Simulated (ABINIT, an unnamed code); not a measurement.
# KI (Pm-3m): Bethe-Salpeter spectra with ABINIT, part 2 of 3

Aim: the absorption spectrum of KI (Pm-3m) with electron-hole interaction, and what each part of the kernel does.

ABINIT 10.8.3.22 (patched build) and the unnamed code; LDA and many-body steps on it, plane waves. Known limits of the many-body steps: not at the basis limit; no spin-orbit coupling; coarse k mesh; bindings not settled in the k mesh.

So far. Step 5 (Excitons): The lowest state lies at 4.243 eV, 0.977 eV under the direct gap. Step 6 (Triplet (no exchange term)): The lowest triplet lies at 4.125 eV; without spin-orbit coupling triplets are dark, so no spectrum is read.

## 7. Beyond Tamm-Dancoff

Level of this step: Bethe-Salpeter equation on LDA with a scissors shift, plane waves, norm-conserving pseudopotentials (ABINIT).

Input file run.abi:

```
acell 3*1.0 Angstrom
rprim 
  4.291196660000 0.000000000000 0.000000000000
  0.000000000000 4.291196660000 0.000000000000
  0.000000000000 0.000000000000 4.291196660000
ntypat 2
znucl 19 53
natom 2
typat 1 2
xred 
  0.000000000000 0.000000000000 0.000000000000
  0.500000000000 0.500000000000 0.500000000000
pp_dirpath "pseudos"
pseudos "K.upf, I.upf"
ecut 32
ngkpt 2 2 2
nshiftk 1
shiftk 0 0 0
kptopt 1
chksymbreak 0
istwfk *1
occopt 1
irdwfk 1
optdriver 99
bs_calctype 1
mbpt_sciss 1.868 eV
bs_loband 6
nband 11
bs_exchange_term 1
bs_coulomb_term 11
bs_coupling 1
bs_algorithm 1
bs_freq_mesh 0 9 0.05 eV
zcut 0.15 eV
ecuteps 3.6
ecutwfn 16
inclvkb 2
irdscr 1
indata_prefix "in"
outdata_prefix "out"
tmpdata_prefix "tmp"
```

The run is started by

```
$ abinit run.abi > log
```

Numbers of over 12 decimals in the logs are rounded to 6 here.

Output:

```text
.Version 10.8.3.22 of ABINIT. v10.8.2 released Aug 2026.

 Symmetries : space group Pm -3 m (#221); Bravais cP (primitive cubic)
[... echo of the input left out ...]
== DATASET  1 ==================================================================
-   mpi_nproc: 1, omp_nthreads: -1 (-1 if OMP is not activated)

--- !DatasetInfo
iteration_state: {dtset: 1, }
dimensions: {natom: 2, nkpt: 4, mband: 11, nsppol: 1, nspinor: 1, nspden: 1, mpw: 1654, }
cutoff_energies: {ecut:  16.0, pawecutdg:  -1.0, }
electrons: {nelect:   1.60000000E+01, charge:   0.00000000E+00, occopt:   1.00000000E+00, tsmear:   1.00000000E-02, }

 Exciton: Calculation of dielectric properties by solving the Bethe-Salpeter equation
 in frequency domain and reciprocal space on a transitions basis set.
 Based on a program developed by L. Reining, V. Olevano, F. Sottile,
 S. Albrecht, and G. Onida. Incorporated in ABINIT by M. Giantomassi.

.Using double precision arithmetic ; gwpc =  8

[... cell and pseudopotentials left out ...]
--------------------------------------------------------------------------------

 ==== K-mesh for the wavefunctions ====
 Number of points in the irreducible wedge :     4
[... list of points left out ...]
 Together with 48 symmetry operations and time-reversal symmetry
 yields     8 points in the full Brillouin Zone.

 ==== Q-mesh for the screening function ====
 Number of points in the irreducible wedge :     4
[... list of points left out ...]
 Together with 48 symmetry operations and time-reversal symmetry
 yields     8 points in the full Brillouin Zone.

 vcoul_init : cutoff-mode = AUXILIARY_FUNCTION
 q-points for optical limit:   1
     1)      0.000010    0.000020    0.000030
 setmesh: FFT mesh size selected  =    24x   24x   24
[...]
q = (  0.000000  1.290617  0.000000) [r.l.u.]
 q = (  0.000000  0.000000  1.290617) [r.l.u.]
 q = (  1.290617  0.000000  0.000000) [r.l.u.]
 q = (  0.000000  1.290617  0.000000) [r.l.u.]
 q = (  0.000000  0.000000  1.290617) [r.l.u.]
 Number of electrons calculated from density =   15.9976; Expected =   16.0000
 average of density, n =  0.030000
 r_s =    1.9965
 omega_plasma =   16.7077 [eV]

. Writing resonant excitonic Hamiltonian on file out_BSR; file size=   0.00 [Gb].
. Writing coupling excitonic Hamiltonian on file out_BSC; file size=   0.00 [Gb].
. Direct diagonalization of the full excitonic Hamiltonian, Matrix size= 144
. Using LAPACK sequential version to solve FHv = ev with H positive definite.
 First excitonic eigenvalue:    4.24 [eV].
 Last  excitonic eigenvalue:   10.62 [eV].

 GW  direct gap       5.22  0.00 [eV]
 EXC direct gap       4.24  0.00 [eV]
 EXC binding energy   0.98  0.00 [eV]

 Excitonic eigenvalues up to the GW energy gap [eV]
 73 (  4.24  0.00)
 74 (  4.24  0.00)
 75 (  4.24  0.00)
 76 (  4.63  0.00)
 77 (  4.65  0.00)
 78 (  4.65  0.00)

 Macroscopic dielectric function:
 omega [eV] <KS_RPA_nlf>  <GW_RPA_nlf>  <BSE>
   0.0000   4.2726   0.0000   3.3496   0.0000   3.7949  -0.0000
   0.0500   4.2730   0.0024   3.3498   0.0008   3.7952   0.0016
   0.1000   4.2742   0.0048   3.3502   0.0016   3.7960   0.0032
[...]
0.4000   4.2985   0.0197   3.3583   0.0065   3.8123   0.0132
   0.4500   4.3054   0.0223   3.3606   0.0074   3.8169   0.0149

 Writing KS-RPA macroscopic dielectric function without local fields to file: out_RPA_NLF_MDF
 Writing GW-RPA macroscopic dielectric function without local fields to file: out_GW_NLF_MDF
 Writing EXC Macroscopic dielectric function to file: out_EXC_MDF

== END DATASET(S) ==============================================================
================================================================================

 -outvars: echo values of variables after computation  --------
           etotal      0.0000000000E+00
            nband          11
             nkpt           4
          spgroup         221
 [... the other variables as echoed above ...]

 Calculation completed.
```

This step gave:

```yaml
direct_gap_of_the_transition_levels: 5.220 eV
transitions_in_the_window: 72
lowest_state: 4.24 eV
binding_of_the_lowest_state_below_the_direct_gap: 0.9804 eV
coulomb_term_of_one_mesh_cell: 1.051 eV
```

The binding is 0.93 times the screened Coulomb term of one mesh cell (1.05 eV), so it is not shown settled.

The lowest state lies at 4.240 eV, 0.980 eV under the direct gap.

## 8. RPA with local fields (no direct term)

run.abi: that of step 7 with these lines changed.

```diff
@@ -27,8 +27,8 @@
 bs_loband 6
-nband 11
+nband 12
 bs_exchange_term 1
-bs_coulomb_term 11
-bs_coupling 1
-bs_algorithm 1
-bs_freq_mesh 0 9 0.05 eV
+bs_coulomb_term 0
+bs_coupling 0
+bs_algorithm 2
+bs_freq_mesh 0 11 0.1 eV
 zcut 0.15 eV
@@ -38,2 +38,4 @@
 irdscr 1
+bs_haydock_niter 300
+bs_haydock_tol -0.02 0
 indata_prefix "in"
```

The run is started by

```
$ abinit run.abi > log
```

Output:

```text
.Version 10.8.3.22 of ABINIT. v10.8.2 released Aug 2026.

 Symmetries : space group Pm -3 m (#221); Bravais cP (primitive cubic)
[... echo of the input left out ...]
== DATASET  1 ==================================================================
-   mpi_nproc: 1, omp_nthreads: -1 (-1 if OMP is not activated)

--- !DatasetInfo
iteration_state: {dtset: 1, }
dimensions: {natom: 2, nkpt: 4, mband: 12, nsppol: 1, nspinor: 1, nspden: 1, mpw: 1654, }
cutoff_energies: {ecut:  16.0, pawecutdg:  -1.0, }
[...]
0.1000   4.8081   0.0051   3.7751   0.0018   3.5603   0.0015
   0.2000   4.8132   0.0103   3.7769   0.0036   3.5618   0.0029
[...]
0.8000   4.9198   0.0445   3.8129   0.0146   3.5916   0.0121
   0.9000   4.9514   0.0512   3.8233   0.0166   3.6002   0.0138

== END DATASET(S) ==============================================================
================================================================================

 -outvars: echo values of variables after computation  --------
           etotal      0.0000000000E+00
            nband          12
             nkpt           4
          spgroup         221
 [... the other variables as echoed above ...]

 Calculation completed.
```

Numbers from this step:

| Quantity | Value |
| --- | --- |
| direct gap of the transition levels | 5.220 eV |
| transitions in the window | 96 |

The ε₂ has structure finer than the step of the table below, so its rows give means over 0.5 eV, whole bins alone (the curve runs from 0 to 10.9 eV). Peaks (eV: height): BSE 5.30: 9.88, 7.50: 21.3, 9.40: 11.4, 10.80: 10.5; no electron-hole interaction 5.20: 10.9, 7.30: 25.8, 9.10: 11.8; Kohn-Sham, no shift 3.40: 10.1, 5.50: 26.9, 7.20: 11.5.

Mean over the three Cartesian directions of q; broadening 0.15 eV; transition window only. Limits: finite bands, cutoff and mesh; no spin-orbit coupling; coarse k mesh. Table of ε₂ by photon energy; means over each step:

```
photon energy (eV)      BSE  no electron-hole interaction  Kohn-Sham, no shift
               0.5  0.00745                       0.00900               0.0267
               1.0   0.0155                        0.0187               0.0590
               1.5   0.0248                        0.0300                0.107
               2.0   0.0364                        0.0442                0.197
               2.5   0.0521                        0.0636                0.455
               3.0   0.0756                        0.0928                 2.69
               3.5    0.116                         0.143                 5.93
               4.0    0.202                         0.253                 1.17
               4.5    0.489                         0.639                 1.94
               5.0     3.52                          4.82                 7.59
               5.5     4.41                          3.95                 17.8
               6.0    0.832                          1.09                 3.48
               6.5     1.35                          3.15                 3.79
               7.0     3.73                          10.4                 7.12
               7.5     14.3                          15.1                 4.84
               8.0     3.66                          2.57                 1.33
               8.5     2.20                          4.41                 2.29
               9.0     3.67                          8.33                0.496
               9.5     8.97                          2.75                0.191
              10.0     2.61                          1.71                0.118
              10.5     5.43                          1.78               0.0827
```

## 9. Dielectric constant by perturbation theory

This step: unnamed code; DFT, LDA, linear response to an electric field, plane waves, PAW.

The response to a uniform field gives ε∞, a yardstick for the screening that GW builds on its mesh.

Input file input.yaml:

```yaml
crystal:
  lattice:
    - [4.29119666, 0.0, 0.0]
    - [0.0, 4.29119666, 0.0]
    - [0.0, 0.0, 4.29119666]
  atoms:
    - { symbol: K, position: [0.0, 0.0, 0.0] }
    - { symbol: I, position: [0.5, 0.5, 0.5] }
kpoints:
  mp_grid: { grid: [6, 6, 6] }
hamiltonian:
  xc: lda
scf:
  occupations: { method: fixed }
dielectric: {}
```

The run is started by

```
$ dft run input.yaml --threads 1 --pin off --max-ram 1382MiB --backend cpu --events-out ev --progress --plain --runs-dir out
```

Output:

```text
Engine: dft, aarch64-unknown-linux-gnu
Pseudopotentials: kind: paw
Pseudopotential: K, paw, valence charge 9, recommended cutoff 420 eV (normal), K.paw
Pseudopotential: I, paw, valence charge 17, recommended cutoff 420 eV (normal), I.paw
Functional definition: SPW92
  exchange = slater_x
  correlation = pw_c
Crystal: 2 atoms, lattice volume = 79.020 Å³
[...]
site 0:
         1.25733   -0.00000    0.00000
         0.00000    1.25733    0.00000
         0.00000    0.00000    1.25733
    site 1:
        -1.25733    0.00000    0.00000
        -0.00000   -1.25733    0.00000
         0.00000    0.00000   -1.25733
  Z* charge neutrality: 1.130e-3 e pre-enforcement
  solved inside a basis spanned on kpoints, on 8×8×8 k-points, its susceptibility summed on 10×10×10: ε∞ is read to err by 8.5e-3, Z* by 1.8e-2 e (field_mesh: kpoints solves on kpoints); Z* is corrected for what the basis lacks
[key lines of the parts left out:]
SCF converged after 8 iterations
Free energy (F): -8854.976652 eV
Fermi energy:    3.602872 eV
```

The job ended after 22 s (1 thread; peak memory 0.47 GiB).

The field response gives a mean ε∞ of 3.35, which the model screening below takes as its input.

## 10. Model screening

This step: ABINIT 10.8.3.22 (patched build); Bethe-Salpeter equation on LDA with a scissors shift, plane waves, norm-conserving pseudopotentials.

run.abi: that of step 8 with these lines changed.

```diff
@@ -29,3 +29,3 @@
 bs_exchange_term 1
-bs_coulomb_term 0
+bs_coulomb_term 21
 bs_coupling 0
@@ -37,3 +37,4 @@
 inclvkb 2
-irdscr 1
+mdf_epsinf 3.35
+irdden 1
 bs_haydock_niter 300
```

The run is started by

```
$ abinit run.abi > log
```

Output:

```text
.Version 10.8.3.22 of ABINIT. v10.8.2 released Aug 2026.

 Symmetries : space group Pm -3 m (#221); Bravais cP (primitive cubic)
[... echo of the input left out ...]
== DATASET  1 ==================================================================
-   mpi_nproc: 1, omp_nthreads: -1 (-1 if OMP is not activated)

--- !DatasetInfo
iteration_state: {dtset: 1, }
dimensions: {natom: 2, nkpt: 4, mband: 12, nsppol: 1, nspinor: 1, nspden: 1, mpw: 1654, }
cutoff_energies: {ecut:  16.0, pawecutdg:  -1.0, }
[...]
0.1000   4.8081   0.0051   3.7751   0.0018   4.4885   0.0039
   0.2000   4.8132   0.0103   3.7769   0.0036   4.4924   0.0078
[...]
0.8000   4.9198   0.0445   3.8129   0.0146   4.5726   0.0332
   0.9000   4.9514   0.0512   3.8233   0.0166   4.5962   0.0380

== END DATASET(S) ==============================================================
================================================================================

 -outvars: echo values of variables after computation  --------
           etotal      0.0000000000E+00
            nband          12
             nkpt           4
          spgroup         221
 [... the other variables as echoed above ...]

 Calculation completed.
```

This step gave:

- direct gap of the transition levels: 5.220 eV
- transitions in the window: 96
- Coulomb term of one mesh cell: 1.423 eV

## 11. Empty states on the mesh, 4×4×4 mesh, 22 bands

This step: DFT, LDA, plane waves, norm-conserving pseudopotentials.

Input file run.abi:

```
acell 3*1.0 Angstrom
rprim 
  4.291196660000 0.000000000000 0.000000000000
  0.000000000000 4.291196660000 0.000000000000
  0.000000000000 0.000000000000 4.291196660000
ntypat 2
znucl 19 53
natom 2
typat 1 2
xred 
  0.000000000000 0.000000000000 0.000000000000
  0.500000000000 0.500000000000 0.500000000000
pp_dirpath "pseudos"
pseudos "K.upf, I.upf"
ecut 32
ngkpt 4 4 4
nshiftk 1
shiftk 0.11 0.21 0.31
kptopt 3
chksymbreak 0
iscf -2
irdden 1
istwfk *1
nband 22
nbdbuf 4
tolwfr 1e-09
nstep 60
prtvol 0
indata_prefix "in"
outdata_prefix "out"
tmpdata_prefix "tmp"
```

The run is started by

```
$ abinit run.abi > log
```

Output:

```text
.Version 10.8.3.22 of ABINIT. v10.8.2 released Aug 2026.

 Symmetries : space group Pm -3 m (#221); Bravais cP (primitive cubic)
[... echo of the input left out ...]
== DATASET  1 ==================================================================
-   mpi_nproc: 1, omp_nthreads: -1 (-1 if OMP is not activated)

--- !DatasetInfo
iteration_state: {dtset: 1, }
dimensions: {natom: 2, nkpt: 64, mband: 22, nsppol: 1, nspinor: 1, nspden: 1, mpw: 4648, }
cutoff_energies: {ecut:  32.0, pawecutdg:  -1.0, }
[...]
-1.01903   -0.41853   -0.41812   -0.41801   -0.36498    0.02771    0.03224    0.03422
   0.16750    0.22001    0.22292    0.34752    0.34887    0.35521    0.42113    0.42961
   0.46150    0.47642    0.48918    0.54522    0.55311    0.55835
 prteigrs : prtvol=0 or 1, do not print more k-points.

== END DATASET(S) ==============================================================
================================================================================

 -outvars: echo values of variables after computation  --------
            nband          22
             nkpt          64
          spgroup         221
 [... the other variables as echoed above ...]

 Calculation completed.
```

Numbers from this step:

```
gap                                                           : 3.290 eV
k of the valence top                                          : 0.0275, -0.4475, -0.4225
k of the conduction bottom                                    : 0.0275, 0.0525, 0.0775
least direct gap                                              : 3.627 eV
k points computed                                             : 64
lowest point of the top converged band, above the valence top : 9.658 eV
```

On this mesh the gap is 3.290 eV.

## 12. Denser, shifted k mesh (4×4×4)

This step: Bethe-Salpeter equation on LDA with a scissors shift, plane waves, norm-conserving pseudopotentials.

run.abi: that of step 11 with these lines changed.

```diff
@@ -20,10 +20,23 @@
 chksymbreak 0
-iscf -2
+istwfk *1
+occopt 1
+irdwfk 1
+optdriver 99
+bs_calctype 1
+mbpt_sciss 1.868 eV
+bs_loband 6
+nband 14
+bs_exchange_term 1
+bs_coulomb_term 21
+bs_coupling 0
+bs_algorithm 2
+bs_freq_mesh 0 11 0.1 eV
+zcut 0.15 eV
+ecuteps 3
+ecutwfn 16
+inclvkb 2
+mdf_epsinf 3.35
 irdden 1
-istwfk *1
-nband 22
-nbdbuf 4
-tolwfr 1e-09
-nstep 60
-prtvol 0
+bs_haydock_niter 300
+bs_haydock_tol -0.02 0
 indata_prefix "in"
```

The run is started by

```
$ abinit run.abi > log
```

Output:

```text
.Version 10.8.3.22 of ABINIT. v10.8.2 released Aug 2026.

 Symmetries : space group Pm -3 m (#221); Bravais cP (primitive cubic)
[... echo of the input left out ...]
== DATASET  1 ==================================================================
-   mpi_nproc: 1, omp_nthreads: -1 (-1 if OMP is not activated)

--- !DatasetInfo
iteration_state: {dtset: 1, }
dimensions: {natom: 2, nkpt: 64, mband: 14, nsppol: 1, nspinor: 1, nspden: 1, mpw: 1644, }
cutoff_energies: {ecut:  16.0, pawecutdg:  -1.0, }
[...]
0.1000   3.3276   0.0020   2.7795   0.0009   3.0424   0.0014
   0.2000   3.3296   0.0041   2.7804   0.0017   3.0438   0.0028
[...]
0.8000   3.3711   0.0170   2.7977   0.0070   3.0720   0.0115
   0.9000   3.3832   0.0194   2.8027   0.0079   3.0802   0.0131

== END DATASET(S) ==============================================================
================================================================================

 -outvars: echo values of variables after computation  --------
           etotal      0.0000000000E+00
            nband          14
             nkpt          64
          spgroup         221
 [... the other variables as echoed above ...]

 Calculation completed.
```

Numbers from this step:

```
direct gap of the transition levels : 5.495 eV
transitions in the window           : 1152
Coulomb term of one mesh cell       : 0.7117 eV
```

## 13. Empty states on the mesh, 4×4×4 mesh, 22 bands

This step: DFT, LDA, plane waves, norm-conserving pseudopotentials.

run.abi: that of step 12 with these lines changed.

```diff
@@ -20,23 +20,10 @@
 chksymbreak 0
+iscf -2
+irdden 1
 istwfk *1
-occopt 1
-irdwfk 1
-optdriver 99
-bs_calctype 1
-mbpt_sciss 1.868 eV
-bs_loband 6
-nband 14
-bs_exchange_term 1
-bs_coulomb_term 21
-bs_coupling 0
-bs_algorithm 2
-bs_freq_mesh 0 11 0.1 eV
-zcut 0.15 eV
-ecuteps 3
-ecutwfn 16
-inclvkb 2
-mdf_epsinf 3.35
-irdden 1
-bs_haydock_niter 300
-bs_haydock_tol -0.02 0
+nband 22
+nbdbuf 4
+tolwfr 1e-09
+nstep 60
+prtvol 0
 indata_prefix "in"
```

The run is started by

```
$ abinit run.abi > log
```

Output:

```text
.Version 10.8.3.22 of ABINIT. v10.8.2 released Aug 2026.

 Symmetries : space group Pm -3 m (#221); Bravais cP (primitive cubic)
[... echo of the input left out ...]
== DATASET  1 ==================================================================
-   mpi_nproc: 1, omp_nthreads: -1 (-1 if OMP is not activated)

--- !DatasetInfo
iteration_state: {dtset: 1, }
dimensions: {natom: 2, nkpt: 64, mband: 22, nsppol: 1, nspinor: 1, nspden: 1, mpw: 4648, }
cutoff_energies: {ecut:  32.0, pawecutdg:  -1.0, }
[...]
-1.01903   -0.41853   -0.41812   -0.41801   -0.36498    0.02771    0.03224    0.03422
   0.16750    0.22001    0.22292    0.34752    0.34887    0.35521    0.42113    0.42961
   0.46150    0.47642    0.48918    0.54522    0.55311    0.55835
 prteigrs : prtvol=0 or 1, do not print more k-points.

== END DATASET(S) ==============================================================
================================================================================

 -outvars: echo values of variables after computation  --------
            nband          22
             nkpt          64
          spgroup         221
 [... the other variables as echoed above ...]

 Calculation completed.
```

This step gave:

```
gap                                                           : 3.290 eV
k of the valence top                                          : 0.0275, -0.4475, -0.4225
k of the conduction bottom                                    : 0.0275, 0.0525, 0.0775
least direct gap                                              : 3.627 eV
k points computed                                             : 64
lowest point of the top converged band, above the valence top : 9.658 eV
```

On this mesh the gap is 3.290 eV.

(Continued in part 3 of 3.)

[Paths, hosts, dates, memory and timing lines, banners, echoed tables and standing remarks are left out of the program output.]

[Logs are printed without paths, hosts, clocks, repeated set-up lines and the standing remarks that a program may print on its own settings, such as how far it seeks lower states.]

[Runs of the session that timed out or met a known fault of the program may be left out.]

[Hosts, paths, dates, database ids (printed as entryN), source tags and the programs' standing remarks are cut or masked in the printed files.]

[G0W0 gaps are taken among the corrected bands and points alone; a level outside them can change the order at an edge.]

[Where the unnamed code stands beside ABINIT at settings called matched, ABINIT's density can come from a denser mesh and the files from another edition; pairs whose starting gaps differed by over 0.03 eV were left out, so agreement reads better than it is.]
